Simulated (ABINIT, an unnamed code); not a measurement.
# RbH (Fm-3m): G0W0 on several meshes in ABINIT, part 2 of 2

Aim: the GW shift of RbH (Fm-3m) against the k mesh.

ABINIT 10.8.3.22 (patched build); LDA and many-body steps on it, plane waves. Known limits of the many-body steps: not at the basis limit; no spin-orbit coupling.

So far. Step 4 (4×4×4): The gap on the mesh goes from 2.54 eV to 5.02 eV, a correction of +2.48 eV. Step 5 (Empty states on the mesh, 6×6×6 mesh, 59 bands): On this mesh the gap is 2.536 eV.

The database entry behind the starting cell differs from later determinations by our own check (0.1 to 0.3 % short, probably kX units), so it need not match the best structure at ambient conditions.

## (6) Screening, 6×6×6 mesh, 55 bands, screening to 114.3 eV

This step: RPA screening on LDA, plane waves, norm-conserving pseudopotentials.

File run.abi:

```
acell 3*1.0 Angstrom
rprim 
  -0.000000000000 3.018500000000 3.018500000000
  3.018500000000 -0.000000000000 3.018500000000
  3.018500000000 3.018500000000 0.000000000000
ntypat 2
znucl 37 1
natom 2
typat 1 2
xred 
  0.000000000000 0.000000000000 0.000000000000
  0.500000000000 0.500000000000 0.500000000000
pp_dirpath "pseudos"
pseudos "Rb.upf, H.upf"
ecut 31
ngkpt 6 6 6
nshiftk 1
shiftk 0 0 0
kptopt 1
chksymbreak 0
istwfk *1
occopt 1
irdwfk 1
optdriver 3
nband 55
ecuteps 4.2
inclvkb 2
awtr 1
symchi 1
indata_prefix "in"
outdata_prefix "out"
tmpdata_prefix "tmp"
```

Run with:

```
$ abinit run.abi > log
```

Numbers of over 12 decimals in the logs are rounded to 6 here.

The program printed:

```text
.Version 10.8.3.22 of ABINIT. v10.8.2 released Aug 2026.

 Symmetries : space group Fm -3 m (#225); Bravais cF (face-center cubic)
[... echo of the input left out ...]
== DATASET  1 ==================================================================
-   mpi_nproc: 1, omp_nthreads: -1 (-1 if OMP is not activated)

--- !DatasetInfo
iteration_state: {dtset: 1, }
dimensions: {natom: 2, nkpt: 16, mband: 55, nsppol: 1, nspinor: 1, nspden: 1, mpw: 3119, }
cutoff_energies: {ecut:  31.0, pawecutdg:  -1.0, }
electrons: {nelect:   1.00000000E+01, charge:   0.00000000E+00, occopt:   1.00000000E+00, tsmear:   1.00000000E-02, }

 SCREENING: Calculation of the susceptibility and dielectric matrices

 Based on a program developped by R.W. Godby, V. Olevano, G. Onida, and L. Reining.
 Incorporated in ABINIT by V. Olevano, G.-M. Rignanese, and M. Torrent.
.Using double precision arithmetic ; gwpc =  8

[... cell and pseudopotentials left out ...]
--------------------------------------------------------------------------------

 ==== K-mesh for the wavefunctions ====
 Number of points in the irreducible wedge :    16
[... list of points left out ...]
 Together with 48 symmetry operations and time-reversal symmetry
 yields   216 points in the full Brillouin Zone.

 ==== Q-mesh for the screening function ====
 Number of points in the irreducible wedge :    16
[... list of points left out ...]
 Together with 48 symmetry operations and time-reversal symmetry
 yields   216 points in the full Brillouin Zone.

 setmesh: FFT mesh size selected  =    27x   27x   27
          total number of points  =        19683

 vcoul_init : cutoff-mode = AUXILIARY_FUNCTION
 q-points for optical limit:   1
     1)      0.000010    0.000020    0.000030

- screening: taking advantage of time-reversal symmetry
- Maximum band index for partially occupied states nbvw = 5
- Remaining bands to be divided among processors   nbcw = 50
- Number of bands treated by each node ~50

 Number of electrons calculated from density =   10.0000; Expected =   10.0000
 average of density, n =  0.026940
 r_s =    2.0694
 omega_plasma =   15.8327 [eV]

 calculating chi0 at frequencies [eV] :
  1    0.000000E+00    0.000000E+00
  2    0.000000E+00    1.583272E+01

--------------------------------------------------------------------------------
  q-point number  1        q = ( 0.000000, 0.000000, 0.000000) [r.l.u.]
--------------------------------------------------------------------------------
[... chi0 elements left out ...]
 For q-point:  0.000010 0.000020 0.000030
  dielectric constant =   2.7921
  dielectric constant without local fields =   3.2032

  Average fulfillment of the sum rule on Im[epsilon] for q-point    1 :     75.70  [%]
[... wings left out ...]
  q-point number  2        q = ( 0.166667, 0.000000, 0.000000) [r.l.u.]
--------------------------------------------------------------------------------
[... chi0 elements left out ...]
  Average fulfillment of the sum rule on Im[epsilon] for q-point    2 :     92.79  [%]

 [... 14 further q-points ...]
```

Numbers from this step:

- ε∞ with local fields, on this mesh, along the program's q direction: 2.792
- the same without local fields: 3.203
- plasma frequency: 15.83 eV
- plane waves in the screening matrix: 169

## (7) 6×6×6

This step: G0W0 on LDA, plane waves, norm-conserving pseudopotentials.

Changes to run.abi since step 6:

```diff
@@ -23,8 +23,17 @@
 irdwfk 1
-optdriver 3
+optdriver 4
 nband 55
+gwcalctyp 0
+ecutsigx 31
+symsigma 1
+nkptgw 2
+kptgw 
+  0.5000000000 0.0000000000 0.0000000000
+  0.0000000000 0.0000000000 0.0000000000
+bdgw 
+  3 8
+  2 9
 ecuteps 4.2
-inclvkb 2
-awtr 1
-symchi 1
+irdscr 1
+ppmodel 1
 indata_prefix "in"
```

Run with:

```
$ abinit run.abi > log
```

The program printed:

```text
.Version 10.8.3.22 of ABINIT. v10.8.2 released Aug 2026.

 Symmetries : space group Fm -3 m (#225); Bravais cF (face-center cubic)
[... echo of the input left out ...]
== DATASET  1 ==================================================================
-   mpi_nproc: 1, omp_nthreads: -1 (-1 if OMP is not activated)

--- !DatasetInfo
iteration_state: {dtset: 1, }
dimensions: {natom: 2, nkpt: 16, mband: 55, nsppol: 1, nspinor: 1, nspden: 1, mpw: 3119, }
cutoff_energies: {ecut:  31.0, pawecutdg:  -1.0, }
electrons: {nelect:   1.00000000E+01, charge:   0.00000000E+00, occopt:   1.00000000E+00, tsmear:   1.00000000E-02, }

 SIGMA: Calculation of the GW corrections

 Based on a program developped by R.W. Godby, V. Olevano, G. Onida, and L. Reining.
 Incorporated in ABINIT by V. Olevano, G.-M. Rignanese, and M. Torrent.
.Using double precision arithmetic ; gwpc =  8

[... cell and pseudopotentials left out ...]
--------------------------------------------------------------------------------

 ==== K-mesh for the wavefunctions ====
 Number of points in the irreducible wedge :    16
[... list of points left out ...]
 Together with 48 symmetry operations and time-reversal symmetry
 yields   216 points in the full Brillouin Zone.

 ==== Q-mesh for screening function ====
 Number of points in the irreducible wedge :    16
[... list of points left out ...]
 Together with 48 symmetry operations and time-reversal symmetry
 yields   216 points in the full Brillouin Zone.

 vcoul_init : cutoff-mode = AUXILIARY_FUNCTION
 q-points for optical limit:   1
     1)      0.000010    0.000020    0.000030
 setmesh: FFT mesh size selected  =    45x   45x   45
          total number of points  =        91125

 Number of electrons calculated from density =   10.0000; Expected =   10.0000
[...]
number of omega for Sigma on real axis              0
 max omega for Sigma on real axis  [eV]           0.00
 zcut for avoiding poles [eV]                     0.10

 EPSILON^-1 parameters (SCR file):
 dimension of the eps^-1 matrix on file            169
 dimension of the eps^-1 matrix used               169
 number of plane-waves for wavefunctions          3119
 number of bands                                    55
 number of q-points in IBZ                          16
 number of frequencies                               2
 number of real frequencies                          1
 number of imag frequencies                          1

 matrix elements of self-energy operator (all in [eV])

 Perturbative Calculation

--- !SelfEnergy_ee
iteration_state: {dtset: 1, }
kpoint     : [   0.500,    0.000,    0.000, ]
spin       : 1
KS_gap     :    2.536
QP_gap     :    5.046
Delta_QP_KS:    2.511
data: !SigmaeeData |
     Band     E0 <VxcDFT>   SigX SigC(E0)      Z dSigC/dE  Sig(E)    E-E0       E
        3 -10.629 -15.147 -20.962   3.068   0.779  -0.284 -17.287  -2.139 -12.769
        4 -10.629 -15.147 -20.962   3.068   0.779  -0.284 -17.287  -2.139 -12.769
        5  -0.550 -10.049 -13.465   1.501   0.782  -0.279 -11.546  -1.497  -2.048
[...]
--- !SelfEnergy_ee
iteration_state: {dtset: 1, }
kpoint     : [   0.000,    0.000,    0.000, ]
spin       : 1
KS_gap     :    8.543
QP_gap     :   11.000
Delta_QP_KS:    2.457
data: !SigmaeeData |
     Band     E0 <VxcDFT>   SigX SigC(E0)      Z dSigC/dE  Sig(E)    E-E0       E
[...]
8   6.044  -8.471  -3.312  -3.237   0.823  -0.215  -6.890   1.582   7.625
        9   6.044  -8.471  -3.312  -3.237   0.823  -0.215  -6.890   1.582   7.625

== END DATASET(S) ==============================================================
================================================================================

 -outvars: echo values of variables after computation  --------
           etotal      0.0000000000E+00
            nband          55
             nkpt          16
          spgroup         225
 [... the other variables as echoed above ...]

 Calculation completed.
```

Numbers from this step:

- G0W0 gap on the points computed: 5.046 eV
- starting gap on the mesh: 2.536 eV
- k of the valence top: 0.5, 0, 0
- k of the conduction bottom: 0.5, 0, 0
- Z at the valence top: 0.782
- Z at the conduction bottom: 0.838
- least direct G0W0 gap on the computed points: 5.046 eV

Against G0W0 in ABINIT (4×4×4 mesh, 55 bands, screening to 114.3 eV, Godby-Needs plasmon pole), the gap moves by +0.028 eV.

## (8) Side by side

```
  run   mesh  bands  screening cutoff (eV)  DFT gap (eV)  gap on the mesh (eV)  direct (eV)  ε∞ used
4×4×4  4×4×4     55                  114.3         2.536                 5.018        5.018     2.90
6×6×6  6×6×6     55                  114.3         2.536                 5.046        5.046     2.79
```

## (9) Summary of results

| Item | Value |
| --- | --- |
| 4×4×4 | 5.018 eV |
| 6×6×6 | 5.046 eV |
| known limits | not at the basis limit; no spin-orbit coupling |

**Reading.** 6×6×6: +0.028 eV against 4×4×4. Bands and cutoff are finite, so the gap is not at the basis limit. The miss can reach some tenths of an eV and take either sign; the mesh is an error of its own. In the G0W0 runs levels were corrected at 2 k points alone, so a gap called «on the mesh» is the least over those, and an edge elsewhere would be missed. The many-body steps are scalar-relativistic: spin-orbit coupling is not in them.

[Paths, hosts, dates, memory and timing lines, banners, echoed tables and standing remarks are left out of the program output.]

[Logs are printed without paths, hosts, clocks, repeated set-up lines and the standing remarks that a program may print on its own settings, such as how far it seeks lower states.]

[Runs of the session that timed out or met a known fault of the program may be left out.]

[Hosts, paths, dates, database ids (printed as entryN), source tags and the programs' standing remarks are cut or masked in the printed files.]

[G0W0 gaps are taken among the corrected bands and points alone; a level outside them can change the order at an edge.]

[Where the unnamed code stands beside ABINIT at settings called matched, ABINIT's density can come from a denser mesh and the files from another edition; pairs whose starting gaps differed by over 0.03 eV were left out, so agreement reads better than it is.]
